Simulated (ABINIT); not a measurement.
An input for ABINIT 10.8.3 (ZrSe2 (P-3m1)):

```
acell 3*1.0 Angstrom
rprim 
  3.765999999623 0.000000000087 0.000000000000
  -1.882999999887 3.261451670282 0.000000000000
  0.000000000000 0.000000000000 6.150000000000
ntypat 2
znucl 40 34
natom 3
typat 1 2 2
xred 
  -0.000000000000 -0.000000000000 0.000000000000
  0.666666666667 0.333333333333 0.741954167904
  0.333333333333 0.666666666667 0.258045832096
pp_dirpath "pseudos"
pseudos "Zr.upf, Se.upf"
ecut 39
ngkpt 3 3 2
nshiftk 1
shiftk 0 0 0
kptopt 1
chksymbreak 0
iscf -2
irdden 1
istwfk *1
nband 134
nbdbuf 12
tolwfr 1e-09
nstep 60
prtvol 0
indata_prefix "in"
outdata_prefix "out"
tmpdata_prefix "tmp"
```

```sh
OMP_NUM_THREADS=1 mpirun -n 8 abinit run.abi > log
```

Q: Estimate wall time and host memory on 8 MPI ranks of Arm Neoverse V2, shared host.

It took 32 s; on shared hardware allow 16 s to 64 s. Peak host memory was 0.68 GiB.

[Paths, hosts, dates, memory and timing lines, banners, echoed tables and standing remarks are left out of the program output.]

[Logs are printed without paths, hosts, clocks, repeated set-up lines and the standing remarks that a program may print on its own settings, such as how far it seeks lower states.]

[Runs of the session that timed out or met a known fault of the program may be left out.]

[Hosts, paths, dates, database ids (printed as entryN), source tags and the programs' standing remarks are cut or masked in the printed files.]

[G0W0 gaps are taken among the corrected bands and points alone; a level outside them can change the order at an edge.]

[Where the unnamed code stands beside ABINIT at settings called matched, ABINIT's density can come from a denser mesh and the files from another edition; pairs whose starting gaps differed by over 0.03 eV were left out, so agreement reads better than it is.]
